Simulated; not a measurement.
# Optical response of SnS2 (Berndtite-2T)

Wanted: where SnS2 (Berndtite-2T) starts to absorb, how strongly, and its refractive index. The cell comes from an older database entry, whose edges can differ from later determinations, mostly by under a per cent.

Main program and level: unnamed code; DFT, PBE, plane-wave PAW, default files, scalar-relativistic, independent-particle optical response without local fields.

The database entry behind the starting cell differs from later determinations by our own check (c about 0.5 % short), so it need not match the best structure at ambient conditions.

## (1) The starting structure

Symmetry: P-3m1, No. 164, trigonal system. Conventional cell: a = 3.639 Å, b = 3.639 Å, c = 5.868 Å, α = 90.00°, β = 90.00°, γ = 120.00°. Nearest to Sn lie 6 S at 2.56 Å. Nearest to S lie 3 Sn at 2.56 Å. Farther neighbours and most contacts between anions are not listed.

## (2) Ground state and bands

The self-consistent density comes first; it also tells whether there is a gap, which decides the occupations and the need for a Drude term.

This step: DFT, PBE, plane-wave PAW, default files, scalar-relativistic, ground state.

input.yaml reads:

```yaml
crystal:
  lattice:
    - [3.639, 0.0, 0.0]
    - [-1.8195, 3.1514664444, 0.0]
    - [0.0, 0.0, 5.868]
  atoms:
    - { symbol: Sn, position: [0.0, 0.0, 0.0] }
    - { symbol: S, position: [0.6666666667, 0.3333333333, 0.75] }
    - { symbol: S, position: [0.3333333333, 0.6666666667, 0.25] }
kpoints:
  mp_grid: { grid: [7, 7, 4] }
  band_path:
    path:
      - [[0.0, 0.0, 0.0], [0.5, 0.0, 0.0], [0.33333333, 0.33333333, 0.0], [0.0, 0.0, 0.0], [0.0, 0.0, 0.5], [0.5, 0.0, 0.5], [0.33333333, 0.33333333, 0.5], [0.0, 0.0, 0.5]]
      - [[0.5, 0.0, 0.5], [0.5, 0.0, 0.0]]
      - [[0.33333333, 0.33333333, 0.0], [0.33333333, 0.33333333, 0.5]]
    npoints: 6
scf:
  occupations: { method: fermi_dirac, width: 0.05 }
  n_extra_bands: 7
hamiltonian:
  xc: pbe
  pseudopotentials: { kind: paw }
output:
  forces: true
  stress: true
  populations: true
  write_bands: true
  write_density: true
  write_potential: true
  elf: true
  volumetric_format: npy
```

Run with:

```console
> dft run input.yaml --threads 4 --pin off --max-ram 8192MiB --backend cpu --events-out ev --progress --plain --runs-dir out
```

Numbers of over 12 decimals in the logs are rounded to 6 here.

What it wrote:

```text
scf.n_extra_bands = 7 over 13 filled bands (N_el = 26.0): the run solves 20 bands
Engine: dft, x86_64-unknown-linux-gnu
Pseudopotentials: kind: paw
Pseudopotential: Sn, paw, valence charge 14, recommended cutoff 420 eV (normal), Sn.paw
Pseudopotential: S, paw, valence charge 6, recommended cutoff 420 eV (normal), S.paw
Functional definition: PBE
  parameter kappa = 0.804
  parameter beta = 0.066725
  exchange = pbe_x(kappa = kappa, mu = beta*pi^2/3)
  correlation = pbe_c(beta = beta)
Crystal: 3 atoms, lattice volume = 67.295 Å³
Basis set: ecut = 420 eV, 1315 PW (Γ), exchange–correlation on 50×50×80 points (8 copies of the dense FFT grid, shifted against one another)
Bands: 20, of which v1, the nominal top of the filled ones, is band 13 counted from 1 (12 counted from 0)
Symmetry: 12 space group operations
Space group: P-3m1 (ITA 164), of the structure as read, at distance tolerance 4.1e-5 Å
k-points: 28 of 196
Non-local potential: Sn, projectors of the file, l = 0: 2, l = 1: 2, l = 2: 2, l = 3: 2
Non-local potential: S, projectors of the file, l = 0: 2, l = 1: 2, l = 2: 2
PAW form: soft (Blöchl's): semilocal exchange-correlation on the pseudo side does not see the compensation charge
PAW one-centre angular grid: Sn, 590 points (default); XC on 64 Gauss nodes
PAW one-centre angular grid: S, 110 points (default); XC on 64 Gauss nodes
Initial density: superposition of atomic densities (neutral atoms: chi_scale 0, normalization atom), corrected by the library's trained network
Initial wavefunctions: pseudopotential atomic-orbital guess
Functional: x = pbe(κ = 0.804, μ = 0.219515), c = pbe(β = 0.066725)
SCF iter   1: F=—  HF=-7829.398137 eV  |F-HF|=—  |Δ(HF+E_count)|=         —  Δρ=1.15e-3  dr2=6.70e-4  ethr=1.77e-3  ⟨swp⟩=6.1  Hψ=3177  notcnv=0  defer=11
preconditioner: auto → Resta (q_TF=auto, 2.328 Å⁻¹)  ε∞=2.7  [insulator: Δε(μ)=1.456 eV  Ē_g=17.797 eV  σ=0.050 eV  W_gap=1.00  n_scr=22 (ndim 8)  ℏωp=23.1 eV  f_vac=0.022  D(μ)=0.00/eV (n_scr^D=0)  ε∞_Penn≈2.7]
SCF iter   2: F=—  HF=-7829.397481 eV  |F-HF|=—  |Δ(HF+E_count)|=   6.56e-4  Δρ=6.26e-4  dr2=2.86e-4  ethr=2.58e-6  ⟨swp⟩=2.0  Hψ=1153  notcnv=0  defer=24
SCF iter   3: F=—  HF=-7829.397616 eV  |F-HF|=—  |Δ(HF+E_count)|=   1.35e-4  Δρ=3.70e-4  dr2=5.81e-5  ethr=1.10e-6  ⟨swp⟩=2.0  Hψ=866  notcnv=0  defer=24
SCF iter   4: F=—  HF=-7829.397682 eV  |F-HF|=—  |Δ(HF+E_count)|=   6.58e-5  Δρ=1.55e-4  dr2=1.13e-5  ethr=2.23e-7  ⟨swp⟩=2.0  Hψ=642  notcnv=0  defer=24
SCF iter   5: F=—  HF=-7829.397679 eV  |F-HF|=—  |Δ(HF+E_count)|=   3.35e-6  Δρ=1.90e-5  dr2=5.90e-7  ethr=4.36e-8  ⟨swp⟩=2.0  Hψ=866  notcnv=0  defer=24
SCF iter   6: F=-7829.397679 eV  HF=-7829.397679 eV  |F-HF|=2.66e-8  |Δ(HF+E_count)|=   1.16e-7  Δρ=4.84e-6  dr2=1.52e-8  ethr=3.85e-10  ⟨swp⟩=11.4  Hψ=4035  notcnv=0
SCF 1 converged in 6 iterations: F = -7829.397679 eV  dr2 = 1.52e-8
  greatest PAW one-centre occupation: 0.993 electrons in one spin orbital (limit 2), on the Sn atom at site 0 (counted from 0), in its partial waves of l = 2
NSCF: frozen V_eff on 57 k-points
SCF converged after 6 iterations
Free energy (F): -7829.397679 eV
Harris-Foulkes:  -7829.397679 eV  (|F-HF|=2.66e-8)
Internal energy: -7829.397679 eV  (E = F + TS)
E sigma→0 (E₀):  -7829.397679 eV
Entropy (-TS):   -0.000000 eV (-0.000 meV/atom)
Fermi energy:    7.383935 eV
--- Per-component energies (eV) ---
  E_band       = -116.166064
  E_kinetic    = 401.783615
  E_local      = -1579.597999  (includes V_loc(G=0)·N_el)
  E_nonlocal   = 27.146580
  E_hartree    = 839.564978
  E_xc         = -575.199106
  E_vxc        = -269.426232  (∫ρ·V_xc dr)
  E_paw        = -5343.437845  (= ΣΔE_a)
  E_vpaw       = -375.203440  (= ΣTr[D̂ρ^β])
  E_aug_tail   = 0.000003  (compensation charges beyond the density's cutoff)
  E_ewald      = -1599.657904
  E_smearing   = -0.000000  (= −TS)
  E_closure    = -0.000000  (closes the sum)
  Σ components = -7829.397679   (vs F -7829.397679, Δ=0.00e0)
--- Forces (eV/Å), atoms counted from 1 ---
  atom   1  Sn     0.00000000     0.00000000     0.00000000
  atom   2  S      0.00000000    -0.00000000    -0.24712057
  atom   3  S      0.00000000     0.00000000     0.24712057
  max |Σ_I F_I| component: 1.73e-31 eV/Å
--- Stress (GPa, compression-positive) ---
        4.433743       0.000000       0.000000
        0.000000       4.433743       0.000000
        0.000000      -0.000000       4.029226
  P = ⅓ Tr σ = 4.2989 GPa (42.989 kbar)
--- Band table (eV; the first three rows and the last of 28) ---
  k-point 0: bands = [... 9 lower, 5.9937, 6.2730, 6.2730, 6.6530, 8.6265, 10.3000, 12.0884, 12.0884, ... 3 higher]
  k-point 1: bands = [... 9 lower, 5.9422, 5.9422, 6.3500, 6.3500, 9.3177, 10.3454, 11.9532, 11.9532, ... 3 higher]
  k-point 2: bands = [... 9 lower, 5.9054, 5.9054, 6.4126, 6.4126, 9.7838, 10.3835, 11.8265, 11.8265, ... 3 higher]
  k-point 27: bands = [... 9 lower, 2.7396, 3.4223, 6.1520, 6.3153, 9.6249, 11.9026, 12.2853, 13.6667, ... 3 higher]
--- Löwdin populations: 3 sites ---
  site symbol       q [e]
     0     Sn     13.1988
     1      S      6.3258
     2      S      6.3258
  spilling = 0.005754 (of n_electrons = 26.000000)
```

Elapsed: 0.83 s, on 4 threads of Intel Xeon Platinum 8488C (Sapphire Rapids), shared host; peak memory 0.46 GiB; 2.7 s of CPU time.

Numbers from this step:

* free energy: -7829.3977 eV
* Fermi energy: 7.384 eV
* gap by band count: 1.457 eV
* electrons: 26
* symmetry operations: 12
* pressure: 4.299 GPa
* volume: 67.30 Å³
* gap on the path: 1.423 eV
* least direct gap on the path: 1.947 eV

There is a gap, 1.42 eV on the path, so no carriers' term is needed. The cell is left with a pressure of 4.3 GPa and forces up to 0.25 eV/Å, as it stands unrelaxed at this level.

The electronic bands at the labelled points (eV, zero at the Fermi level; v1 is the highest filled band, c1 the lowest empty one):

```
    point     v4     v3     v2     v1    c1    c2    c3    c4
        Γ  -1.39  -1.11  -1.11  -0.73  1.24  2.92  4.70  4.70
  halfway  -2.93  -2.62  -0.92  -0.89  1.89  3.97  5.45  5.58
        M  -3.50  -3.31  -1.78  -1.04  0.99  3.74  5.19  5.39
  halfway  -3.94  -3.46  -1.93  -1.83  1.38  5.08  5.34  6.04
        K  -4.32  -3.98  -2.16  -2.16  1.31  6.25  6.25  7.03
  halfway  -4.05  -2.03  -1.91  -0.89  2.07  4.99  5.05  5.74
        Γ  -1.39  -1.11  -1.11  -0.73  1.24  2.92  4.70  4.70
  halfway  -1.44  -1.44  -1.03  -1.03  1.93  2.96  4.57  4.57
        A  -1.48  -1.48  -0.97  -0.97  2.40  3.00  4.44  4.44
  halfway  -2.48  -2.36  -2.06  -1.14  1.63  4.42  5.55  5.70
        L  -3.15  -2.56  -1.48  -1.39  0.77  3.95  4.80  5.62
  halfway  -4.20  -3.33  -1.31  -1.13  1.65  4.47  5.19  5.56
        H  -4.84  -4.36  -1.09  -1.09  2.35  4.63  4.63  6.37
  halfway  -3.37  -2.50  -1.60  -1.50  2.05  4.63  5.62  5.70
        A  -1.48  -1.48  -0.97  -0.97  2.40  3.00  4.44  4.44
jump to L  -3.15  -2.56  -1.48  -1.39  0.77  3.95  4.80  5.62
  halfway  -3.24  -3.10  -1.46  -1.21  0.74  3.83  5.50  5.78
        M  -3.50  -3.31  -1.78  -1.04  0.99  3.74  5.19  5.39
jump to K  -4.32  -3.98  -2.16  -2.16  1.31  6.25  6.25  7.03
  halfway  -4.62  -4.17  -1.61  -1.61  1.80  5.38  5.38  6.71
        H  -4.84  -4.36  -1.09  -1.09  2.35  4.63  4.63  6.37
```

Electrostatic potential energy in the ac plane at fractional y = 0.000, with atoms of Sn within 0.2 Å of it. With pseudopotentials it is smooth inside the atoms' cores, unlike the true potential.

Ten even steps from '_' (-11 eV) to '@' (25 eV), each cell a mean:
```
@@@@--__::==++++++==..__++@@
**==____--==++++++==::__..++
______::==++++++++====..____
..::--====++======++====--..
======++++++======++++++====
++++++++++++======++++++++++
********++++++==++++++******
**********++++++++++********
****************************
****************************
****************************
****************************
****************************
**********++++++++**********
********++++++++++++++******
++++++++++++======++++++++++
====++++++++======++++++++==
::::--==++++======++++==--::
____..--==++++++++====::____
==::__..--==++++++==--____--
@@%%--__::==++++++==..__==@@
@@@@++__::==++++++==..__**@@
```
Atoms in or near the plane, at fractional coordinates: Sn at (0.00, 0.00).

ELF in the ac plane at fractional y = 0.000, with atoms of Sn within 0.2 Å of it. It is the smooth field of the valence electrons, not physical close to the nuclei.

Values, 22 rows by 14 columns, each cell a mean:
```
0.01 0.03 0.13 0.25 0.24 0.23 0.20 0.18 0.21 0.23 0.24 0.23 0.09 0.02
0.07 0.12 0.21 0.26 0.27 0.33 0.34 0.33 0.34 0.32 0.26 0.25 0.19 0.10
0.23 0.24 0.25 0.27 0.37 0.49 0.53 0.53 0.52 0.46 0.34 0.26 0.25 0.24
0.24 0.23 0.24 0.35 0.51 0.63 0.67 0.68 0.66 0.60 0.47 0.30 0.24 0.23
0.18 0.19 0.24 0.39 0.56 0.68 0.72 0.73 0.72 0.66 0.53 0.33 0.22 0.19
0.11 0.13 0.19 0.37 0.56 0.70 0.75 0.75 0.74 0.67 0.53 0.30 0.17 0.12
0.05 0.06 0.12 0.31 0.52 0.68 0.74 0.76 0.73 0.65 0.48 0.23 0.10 0.06
0.02 0.03 0.08 0.23 0.43 0.61 0.69 0.71 0.68 0.57 0.39 0.17 0.06 0.03
0.01 0.02 0.04 0.12 0.24 0.38 0.47 0.49 0.45 0.34 0.21 0.08 0.03 0.01
0.01 0.01 0.02 0.04 0.08 0.12 0.16 0.17 0.15 0.11 0.07 0.03 0.01 0.01
0.00 0.01 0.01 0.02 0.03 0.04 0.05 0.05 0.05 0.04 0.03 0.02 0.01 0.01
0.01 0.01 0.01 0.03 0.06 0.09 0.11 0.12 0.11 0.08 0.05 0.03 0.01 0.01
0.01 0.01 0.03 0.09 0.19 0.30 0.38 0.40 0.36 0.28 0.17 0.07 0.03 0.01
0.02 0.03 0.06 0.19 0.38 0.55 0.65 0.66 0.63 0.51 0.34 0.14 0.05 0.02
0.04 0.06 0.11 0.29 0.51 0.67 0.74 0.75 0.72 0.63 0.46 0.22 0.09 0.05
0.09 0.11 0.17 0.35 0.56 0.70 0.75 0.76 0.74 0.67 0.52 0.28 0.15 0.10
0.17 0.18 0.23 0.39 0.57 0.69 0.73 0.74 0.73 0.67 0.53 0.33 0.21 0.17
0.22 0.22 0.24 0.36 0.52 0.64 0.69 0.69 0.68 0.62 0.49 0.31 0.23 0.22
0.25 0.26 0.25 0.29 0.42 0.54 0.59 0.59 0.58 0.52 0.39 0.26 0.25 0.26
0.11 0.15 0.23 0.26 0.29 0.37 0.39 0.38 0.39 0.35 0.28 0.25 0.21 0.14
0.01 0.04 0.14 0.25 0.24 0.25 0.22 0.20 0.23 0.25 0.25 0.23 0.11 0.03
0.00 0.01 0.10 0.25 0.23 0.20 0.15 0.13 0.17 0.21 0.24 0.21 0.06 0.01
```
Atoms in or near the plane, at fractional coordinates: Sn at (0.00, 0.00).

(Part 1 of 2 ends here.)

[Logs are printed without paths, hosts, clocks, repeated set-up lines and the standing remarks that a program may print on its own settings, such as how far it seeks lower states.]

[Hosts, paths, dates, database ids (printed as entryN), source tags and the programs' standing remarks are cut or masked in the printed files.]
